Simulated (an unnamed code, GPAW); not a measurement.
**Optical spectrum of BaCd2N2 (model structure), level by level**

Aim: to see which settings the spectrum of BaCd2N2 (model structure) depends on. The structure is a model built here, which may or may not match a known phase. It was built so: All P replaced by N and Zn replaced by Cd in the I4/mmm structure of BaZn2P2. The cell is first relaxed with the unnamed code.

Method: DFT, PBE, plane-wave PAW (GPAW data sets), scalar-relativistic, RPA, optical limit, in GPAW 26.7.0.

## (1) The starting structure

It takes space group I4/mmm (No. 139, tetragonal). Conventional cell: a = 3.869 Å, b = 3.869 Å, c = 12.733 Å, α = 90.00°, β = 90.00°, γ = 90.00°. Nearest to Ba lie 8 N at 3.26 Å. Cd has 4 N at 2.39 Å nearest. N has 4 Cd at 2.39 Å and 4 Ba at 3.26 Å nearest. All P replaced by N and Zn replaced by Cd in the I4/mmm structure of BaZn2P2. Farther neighbours and most contacts between anions are not listed.

As a file:

```cif
data_structure
_symmetry_space_group_name_H-M 'I4/mmm'
_symmetry_Int_Tables_number 139
_cell_length_a 3.8685
_cell_length_b 3.8685
_cell_length_c 12.7327
_cell_angle_alpha 90.000
_cell_angle_beta 90.000
_cell_angle_gamma 90.000
_cell_volume 190.55
loop_
_atom_site_label
_atom_site_type_symbol
_atom_site_symmetry_multiplicity
_atom_site_Wyckoff_symbol
_atom_site_fract_x
_atom_site_fract_y
_atom_site_fract_z
_atom_site_occupancy
Ba1 Ba 2 a 0.00000 0.00000 0.00000 1
Cd1 Cd 4 d 0.50000 0.00000 0.25000 1
N1 N 4 e 0.50000 0.50000 0.13930 1
```

## (2) Relaxation

The structure was built or cut out here, so it is relaxed before any spectrum is computed.

This step: DFT, PBE, plane-wave PAW, default files, scalar-relativistic, relaxation (unnamed code).

The input, input.yaml:

```yaml
crystal:
  lattice:
    - [-1.93425572, 1.93425572, 6.36634354]
    - [1.93425572, -1.93425572, 6.36634354]
    - [1.93425572, 1.93425572, -6.36634354]
  atoms:
    - { symbol: Ba, position: [0.0, 0.0, 0.0] }
    - { symbol: Cd, position: [0.25, 0.75, 0.5] }
    - { symbol: Cd, position: [0.75, 0.25, 0.5] }
    - { symbol: "N", position: [0.6393, 0.6393, 0.0] }
    - { symbol: "N", position: [0.3607, 0.3607, 0.0] }
kpoints:
  mp_grid: { grid: [8, 8, 8] }
scf:
  occupations: { method: fermi_dirac, width: 0.05 }
hamiltonian:
  xc: pbe
output:
  forces: true
  stress: true
relax:
  f_tol: 0.02
  max_steps: 50
  cell: {}
```

Command:

```console
$ dft run input.yaml --threads 1 --pin off --max-ram 4096MiB --backend cpu --events-out ev --progress --plain --runs-dir out
```

Numbers of over 12 decimals in the logs are rounded to 6 here.

Log:

```text
[...]
cell:  # Å, volume = 93.8772 Å³
    - [-1.962398, 1.962398, 6.094328]
    - [1.962398, -1.962398, 6.094328]
    - [1.962398, 1.962398, -6.094328]
  atoms:
    - { symbol: Ba, position: [-2.733349961254578e-19, -2.733349961254578e-19, 0] }
    - { symbol: Cd, position: [0.250000, 0.75, 0.500000] }
    - { symbol: Cd, position: [0.75, 0.250000, 0.500000] }
    - { symbol: N, position: [0.634379, 0.634379, 0] }
    - { symbol: N, position: [0.365621, 0.365621, 0] }
[key lines of the parts left out:]
SCF converged after 8 iterations
Free energy (F): -23225.088502 eV
Fermi energy:    11.705025 eV
P = ⅓ Tr σ = -0.0009 GPa (-0.009 kbar)
```

Wall time 52 s (1 thread of Intel Xeon Platinum 8488C (Sapphire Rapids), shared host); peak memory 0.53 GiB.

Relaxation path:

| step | energy less that of the first step (eV) | largest force component (eV/Å) | pressure (GPa) | volume (Å³) |
| --- | --- | --- | --- | --- |
| 1 | 0.0000 | 0.3983 | 0.62 | 95.27 |
| 2 | -0.0909 | 0.1129 | 0.05 | 93.37 |
| 3 | -0.0934 | 0.0164 | -0.15 | 94.05 |
| 4 | -0.0936 | 0.0075 | -0.05 | 93.94 |
| 5 | -0.0937 | 0.0006 | 0.00 | 93.90 |
| 6* | -0.0932 | 0.0014 | -0.01 | 93.90 |
| 7 | -0.0933 | 0.0003 | 0.00 | 93.88 |
| 8* | -0.0933 | 0.0003 | 0.00 | 93.88 |

Relaxation steps marked * repeat the geometry before them on a plane-wave basis chosen anew for their cell, so energy and pressure can jump there.

Forces are held to the 16 operations that the run works with; a distortion that breaks them can't arise in this run.

```
conventional cell, symmetrised  before   after  change
                         a (Å)   3.869   3.925  +1.5 %
                         b (Å)   3.869   3.925  +1.5 %
                         c (Å)  12.733  12.189  -4.3 %
              volume (Å³/atom)   19.05   18.78  -1.5 %
```

The atoms that moved most (Å, as changes of fractional coordinates times the final cell):

```csv
atom,dx,dy,dz,length
N4,0.000,0.000,-0.060,0.060
N5,0.000,0.000,0.060,0.060
```

Final coordinates:

```xyz
5
Lattice="-1.9624 1.9624 6.0943 1.9624 -1.9624 6.0943 1.9624 1.9624 -6.0943" Properties=species:S:1:pos:R:3 pbc="T T T"
Ba    0.0000    0.0000    0.0000
Cd    1.9624    0.0000    3.0472
Cd    0.0000    1.9624    3.0472
N     0.0000    0.0000    7.7322
N     0.0000    0.0000    4.4564
```

The relaxation ends with a largest force component of 3.0e-4 eV/Å and a pressure of 0.00 GPa.

## (3) Ground state

The self-consistent density comes first; it also tells whether there is a gap, which decides the occupations and the need for a Drude term.

This step: DFT, PBE, plane-wave PAW (GPAW data sets), scalar-relativistic, ground state (GPAW 26.7.0).

The input, gs.py:

```python
from ase import Atoms
from ase.dft.bandgap import bandgap
from gpaw import GPAW, PW, FermiDirac

atoms = Atoms(['Ba', 'Cd', 'Cd', 'N', 'N'],
              cell=[[-1.962398035800, 1.962398035800, 6.094327825800],
                    [1.962398035800, -1.962398035800, 6.094327825800],
                    [1.962398035800, 1.962398035800, -6.094327825800]],
              scaled_positions=[[1.000000000000, 1.000000000000, 0.000000000000],
                                [0.250000000000, 0.750000000000, 0.500000000000],
                                [0.750000000000, 0.250000000000, 0.500000000000],
                                [0.634379091500, 0.634379091500, 1.000000000000],
                                [0.365620908500, 0.365620908500, 1.000000000000]],
              pbc=[True, True, True])
atoms.calc = GPAW(mode=PW(400), xc='PBE', kpts={'size': (8, 8, 8), 'gamma': True},
                  occupations=FermiDirac(0.05), maxiter=150, txt='gs.txt')
print('energy (eV)', atoms.get_potential_energy())
print('Fermi level (eV)', atoms.calc.get_fermi_level())
print('valence electrons', atoms.calc.get_number_of_electrons())
print('gap (eV)', bandgap(atoms.calc, output=None)[0])
print('direct gap (eV)', bandgap(atoms.calc, direct=True, output=None)[0])
atoms.calc.write('gs.gpw')
```

Command:

```console
$ OMP_NUM_THREADS=1 python gs.py
```

Log:

```text
__  _  _
 | _ |_)|_||  |
 |__||  | ||/\| - 26.7.0

Versions:
  Python: 3.12.14
  ASE:    3.29.0
  Numpy:  2.5.5
  Scipy:  1.18.1
  Libxc:  7.0.0

Input parameters:
  mode=PW(ecut=400.0),
  kpts=MonkhorstPack(size=(8, 8, 8), gamma=True),
  maxiter=150,
  occupations=Occupations(name='fermi-dirac', width=0.05, fixmagmom=False),
  xc=XC(name='PBE')

Diagonalizing LCAO Hamiltonian
Converting LCAO to pw mode

       Ba

[...]
| band index |      eig [eV] | occ [0-2] |
|          0 |       -20.095 |     2.000 |
|        ... |               |           |
|         15 |         1.044 |     2.000 |
|         16 |         3.310 |     2.000 |
[...]
|         29 |        14.430 |     0.000 |
|         30 |        14.430 |     0.000 |

No gap
No difference between direct/indirect transitions

--- standard output ---
energy (eV) -15.572682
Fermi level (eV) 7.889138
valence electrons 44.0
gap (eV) 0.0
direct gap (eV) 0.0
[key lines of the parts left out:]
Converged in 10 steps
Free energy:     -15.573062
dipole moment: (-2.005369, -2.005369, -67.500676)  # |e|*Ang
```

Read-outs, printed or worked out from the files:

```
energy       : -15.57 eV
Fermi energy : 7.889 eV
electrons    : 44
```

There are states at the Fermi level within the smearing, so the occupations stay smeared and the carriers get a Drude term.

## (4) Bands for the response

The response needs many more empty bands than the density does.

This step: DFT, PBE, plane-wave PAW (GPAW data sets), scalar-relativistic, bands at fixed density (GPAW 26.7.0).

The input, nscf.py:

```python
from ase.dft.bandgap import bandgap
from gpaw import GPAW, FermiDirac

calc = GPAW('gs.gpw').fixed_density(kpts={'size': (12, 12, 12), 'gamma': True}, nbands=60, convergence={'bands': 54},
                                    occupations=FermiDirac(0.05), txt='nscf.txt')
print('gap (eV)', bandgap(calc, output=None)[0])
print('direct gap (eV)', bandgap(calc, direct=True, output=None)[0])
print('top band over the Fermi level (eV)', min(calc.get_eigenvalues(kpt=k)[53] for k in range(len(calc.get_ibz_k_points()))) - calc.get_fermi_level())
calc.write('full.gpw', mode='all')
```

Command:

```console
$ OMP_NUM_THREADS=1 python nscf.py
```

Log:

```text
Diagonalizing LCAO Hamiltonian
Converting LCAO to pw mode
convergence criteria:
- Maximum integral of absolute [eigenst]ate change: 4e-08 eV^2 / valence electron
maximum number of iterations: 150

SCF iterations
|iter     |      energy | eigst |  dens |
|iter:   1||             | +3.12 |       |
|iter:   2||             | +2.00 |       |
|iter:   3||             | +0.94 |       |
[...]
|iter:  11||             | -6.14 |       |
|iter:  12||             | -6.96 |       |
|iter:  13||             | -7.44c|       |
SCF steps: 13
  __  _  _
 | _ |_)|_||  |
 |__||  | ||/\| - 26.7.0

Versions:
  Python: 3.12.14
  ASE:    3.29.0
  Numpy:  2.5.5
  Scipy:  1.18.1
  Libxc:  7.0.0

Input parameters:
  mode=PW(ecut=400.0),
  convergence={'bands': 54},
  gpts=array([32, 32, 32]),
  kpts=MonkhorstPack(size=(12, 12, 12), gamma=True),
  maxiter=150,
  nbands=60,
  occupations=Occupations(name='fermi-dirac', width=0.05, fixmagmom=False),
  parallel={},
  xc=XC(name='PBE')

--- standard output ---
gap (eV) 0.0
direct gap (eV) 0.0
top band over the Fermi level (eV) 21.540484
```

## (5) Dielectric function, RPA

Transitions between filled and empty bands, summed over the zone, give the optical response, so mesh, band count and broadening shape it.

The induced potential is part of this response.

This step: DFT, PBE, plane-wave PAW (GPAW data sets), scalar-relativistic, RPA, optical limit (GPAW 26.7.0).

The input, df.py:

```python
from gpaw.response.df import DielectricFunction

df = DielectricFunction('full.gpw', frequencies={'type': 'nonlinear', 'domega0': 0.03, 'omega2': 8},
                        ecut=30,
                        eta=0.15,
                        nbands=54,
                        rate=0.1,
                        txt='df.txt')
for direction in ['x', 'z']:
    df.get_dielectric_function(xc='RPA', direction=direction, filename=f'df_{direction}.csv')
```

Command:

```console
$ OMP_NUM_THREADS=1 python df.py
```

Log:

```text
Using integrator: PointIntegrator
NonLinearFrequencyDescriptor(from 0.000 to 51.823 eV, 470 points)
Nonperiodic BCs:  [False False False]
Using integrator: PointIntegrator
NonLinearFrequencyDescriptor(from 0.000 to 51.823 eV, 470 points)
Nonperiodic BCs:  [False False False]
Using integrator: PointIntegrator

Calculating chi0 body with:
    Ground state adapter containing:
    Number of spins: 1
    Number of kpoints: 1728
    Number of irreducible kpoints: 163
    Number of completely occupied states: 19
    Number of partially occupied states: 23

[...]
Integral kind: spectral function wings

Calculating drude chi0 with:
    Number of frequency points:470
    Plasma frequency decay rate: 0.1 eV

    Ground state adapter containing:
    Number of spins: 1
    Number of kpoints: 1728
    Number of irreducible kpoints: 163
    Number of completely occupied states: 19
    Number of partially occupied states: 23

Symmetries of q_c:
    Direct symmetries (Uq -> q): 16
    Indirect symmetries (TUq -> q): 0
In total 16 allowed symmetries.

163 groups of equivalent kpoints. 90.567130% reduction.

Integral kind: intraband
Plasma frequency:
[[0.34+0.j 0.  +0.j 0.  +0.j]
 [0.  +0.j 0.34+0.j 0.  +0.j]
 [0.  +0.j 0.  +0.j 0.74-0.j]]
```

Sum at mesh points, not converged in k. The Im ε by photon energy; read off at these points:

```csv
photon energy (eV),E ∥ x,E ∥ z
0.50,4.31,5.24
1.00,4.62,4.30
1.50,7.99,4.31
1.70,10.6,5.13
2.00,7.85,6.03
2.50,5.44,6.88
3.00,6.43,6.68
3.50,7.21,8.18
3.68,7.60,8.78
3.72,7.64,8.66
4.00,7.22,6.42
4.50,5.69,2.80
5.00,4.87,2.22
5.50,5.82,2.77
6.00,6.52,4.43
6.12,6.87,4.76
6.50,5.61,5.39
6.76,5.16,6.20
7.00,4.81,5.41
7.50,3.99,3.42
8.00,3.30,2.91
8.50,2.94,2.26
9.00,2.59,1.94
9.50,2.33,1.90
10.00,2.04,2.23
10.50,1.69,2.90
11.00,1.36,2.64
11.50,1.18,1.98
12.00,1.02,1.67
12.50,1.03,1.74
13.00,0.958,1.68
13.50,0.943,1.32
14.00,0.975,1.23
14.50,1.03,1.13
15.00,1.05,1.15
15.50,0.949,1.04
16.00,0.927,1.03
16.50,0.945,1.05
17.00,0.960,1.07
17.50,0.916,1.05
18.00,0.924,0.959
18.50,0.907,0.832
19.00,0.979,0.762
19.50,0.860,0.753
20.00,1.05,0.745
20.50,1.20,0.785
21.00,1.06,0.826
```

## (6) Fewer bands

The geometry of step 5 again, with the band count changed.

How many empty bands does the window need?

df.py, as its differences from that of step 5:

```diff
@@ -5,6 +5,6 @@
                         eta=0.15,
-                        nbands=54,
+                        nbands=32,
                         rate=0.1,
                         txt='df.txt')
-for direction in ['x', 'z']:
+for direction in ['x']:
     df.get_dielectric_function(xc='RPA', direction=direction, filename=f'df_{direction}.csv')
```

Command:

```console
$ OMP_NUM_THREADS=1 python df.py
```

Log:

```text
Using integrator: PointIntegrator
NonLinearFrequencyDescriptor(from 0.000 to 37.002 eV, 424 points)
Nonperiodic BCs:  [False False False]
Using integrator: PointIntegrator
NonLinearFrequencyDescriptor(from 0.000 to 37.002 eV, 424 points)
Nonperiodic BCs:  [False False False]
Using integrator: PointIntegrator

Calculating chi0 body with:
    Ground state adapter containing:
    Number of spins: 1
    Number of kpoints: 1728
    Number of irreducible kpoints: 163
    Number of completely occupied states: 19
    Number of partially occupied states: 23

[...]
Integral kind: spectral function wings

Calculating drude chi0 with:
    Number of frequency points:424
    Plasma frequency decay rate: 0.1 eV

    Ground state adapter containing:
    Number of spins: 1
    Number of kpoints: 1728
    Number of irreducible kpoints: 163
    Number of completely occupied states: 19
    Number of partially occupied states: 23

Symmetries of q_c:
    Direct symmetries (Uq -> q): 16
    Indirect symmetries (TUq -> q): 0
In total 16 allowed symmetries.

163 groups of equivalent kpoints. 90.567130% reduction.

Integral kind: intraband
Plasma frequency:
[[0.34+0.j 0.  +0.j 0.  +0.j]
 [0.  +0.j 0.34+0.j 0.  +0.j]
 [0.  +0.j 0.  +0.j 0.74-0.j]]
```

The runs together. Im ε against photon energy; read off at these points:

| photon energy (eV) | base run | fewer bands |
| --- | --- | --- |
| 0.50 | 4.31 | 4.31 |
| 1.00 | 4.62 | 4.60 |
| 1.50 | 7.99 | 7.94 |
| 1.70 | 10.6 | 10.5 |
| 2.00 | 7.85 | 7.83 |
| 2.50 | 5.44 | 5.43 |
| 3.00 | 6.43 | 6.40 |
| 3.50 | 7.21 | 7.21 |
| 3.72 | 7.64 | 7.66 |
| 4.00 | 7.22 | 7.26 |
| 4.50 | 5.69 | 5.74 |
| 5.00 | 4.87 | 4.89 |
| 5.50 | 5.82 | 5.91 |
| 6.00 | 6.52 | 6.69 |
| 6.12 | 6.87 | 7.14 |
| 6.50 | 5.61 | 5.99 |
| 7.00 | 4.81 | 5.17 |
| 7.50 | 3.99 | 4.34 |
| 8.00 | 3.30 | - |
| 8.50 | 2.94 | - |
| 9.00 | 2.59 | - |
| 9.50 | 2.33 | - |
| 10.00 | 2.04 | - |
| 10.50 | 1.69 | - |
| 11.00 | 1.36 | - |
| 11.50 | 1.18 | - |
| 12.00 | 1.02 | - |
| 12.50 | 1.03 | - |
| 13.00 | 0.958 | - |
| 13.50 | 0.943 | - |
| 14.00 | 0.975 | - |
| 14.50 | 1.03 | - |
| 15.00 | 1.05 | - |
| 15.50 | 0.949 | - |
| 16.00 | 0.927 | - |
| 16.50 | 0.945 | - |
| 17.00 | 0.960 | - |
| 17.50 | 0.916 | - |
| 18.00 | 0.924 | - |
| 18.50 | 0.907 | - |
| 19.00 | 0.979 | - |
| 19.50 | 0.860 | - |
| 20.00 | 1.05 | - |
| 20.50 | 1.20 | - |
| 21.00 | 1.06 | - |

The most distinct maxima of the Im ε (base run) lie at 1.70, 3.72 and 6.12 eV, the highest at 1.70 eV.

## (7) ALDA kernel

The adiabatic LDA kernel adds short-range exchange and correlation to the response; in crystals it binds no excitons.

This step: DFT, PBE, plane-wave PAW (GPAW data sets), scalar-relativistic, linear-response TDDFT with the ALDA kernel, optical limit (GPAW 26.7.0).

The input, df.py:

```python
from gpaw.response.df import DielectricFunction

df = DielectricFunction('full.gpw', frequencies={'type': 'nonlinear', 'domega0': 0.03, 'omega2': 8},
                        ecut=30,
                        eta=0.15,
                        nbands=54,
                        rate=0.1,
                        txt='df.txt')
for direction in ['x']:
    df.get_dielectric_function(xc='ALDA', direction=direction, filename=f'df_{direction}.csv')
```

Command:

```console
$ OMP_NUM_THREADS=1 python df.py
```

Log:

```text
Using integrator: PointIntegrator
NonLinearFrequencyDescriptor(from 0.000 to 51.823 eV, 470 points)
Nonperiodic BCs:  [False False False]
Using integrator: PointIntegrator
NonLinearFrequencyDescriptor(from 0.000 to 51.823 eV, 470 points)
Nonperiodic BCs:  [False False False]
Using integrator: PointIntegrator

Calculating chi0 body with:
    Ground state adapter containing:
    Number of spins: 1
    Number of kpoints: 1728
    Number of irreducible kpoints: 163
    Number of completely occupied states: 19
    Number of partially occupied states: 23

[...]
Integral kind: spectral function wings

Calculating drude chi0 with:
    Number of frequency points:470
    Plasma frequency decay rate: 0.1 eV

    Ground state adapter containing:
    Number of spins: 1
    Number of kpoints: 1728
    Number of irreducible kpoints: 163
    Number of completely occupied states: 19
    Number of partially occupied states: 23

Symmetries of q_c:
    Direct symmetries (Uq -> q): 16
    Indirect symmetries (TUq -> q): 0
In total 16 allowed symmetries.

163 groups of equivalent kpoints. 90.567130% reduction.

Integral kind: intraband
Plasma frequency:
[[0.34+0.j 0.  +0.j 0.  +0.j]
 [0.  +0.j 0.34+0.j 0.  +0.j]
 [0.  +0.j 0.  +0.j 0.74-0.j]]
```

The runs together. Im ε against photon energy; read off at these points:

```csv
photon energy (eV),base run,ALDA kernel
0.50,4.31,4.37
1.00,4.62,4.77
1.50,7.99,8.37
1.70,10.6,11.0
2.00,7.85,8.08
2.50,5.44,5.62
3.00,6.43,6.64
3.50,7.21,7.41
3.72,7.64,7.84
4.00,7.22,7.39
4.50,5.69,5.86
5.00,4.87,5.10
5.50,5.82,6.06
6.00,6.52,6.77
6.12,6.87,7.06
6.50,5.61,5.66
7.00,4.81,4.83
7.50,3.99,3.99
8.00,3.30,3.34
8.50,2.94,3.01
9.00,2.59,2.63
9.50,2.33,2.37
10.00,2.04,2.05
10.50,1.69,1.69
11.00,1.36,1.37
11.50,1.18,1.18
12.00,1.02,1.03
12.50,1.03,1.06
13.00,0.958,0.978
13.50,0.943,0.973
14.00,0.975,1.05
14.50,1.03,1.13
15.00,1.05,1.15
15.50,0.949,1.05
16.00,0.927,1.02
16.50,0.945,1.05
17.00,0.960,1.03
17.50,0.916,0.992
18.00,0.924,0.998
18.50,0.907,1.02
19.00,0.979,1.14
19.50,0.860,1.02
20.00,1.05,1.36
20.50,1.20,1.43
21.00,1.06,1.14
```

The most distinct maxima of the Im ε (base run) lie at 1.70, 3.72 and 6.12 eV, the highest at 1.70 eV.

## (8) Outcome

**Reading.** The carriers' damping of 0.1 eV is typed, not computed; it shapes the response at the lowest energies. Spin-orbit coupling is left out although heavy atoms are present. The curves end at 21 eV, about where the summed bands run out. In this version of GPAW the matrix elements of the optical limit are incomplete, which can lower ε − 1 by up to a tenth where first-row anions or d states rule, and shift it by more in d metals. GPAW's carrier term has the form −ωp²/(ω + i·rate)², which damps like twice the rate and fails at low energy, so the curves leave the lowest energies out. In the base run the sum runs over mesh points 0.19 Å⁻¹ apart with no interpolation, so peaks are partly noise of the mesh, and the Drude plasma energy, a sum over the Fermi surface, isn't converged.

[Machine, clock and banner lines and Python warnings are left out of the logs.]

[Logs are printed without paths, hosts, clocks, repeated set-up lines and the standing remarks that a program may print on its own settings, such as how far it seeks lower states.]

[Hosts, paths, dates, database ids (printed as entryN), source tags and the programs' standing remarks are cut or masked in the printed files.]
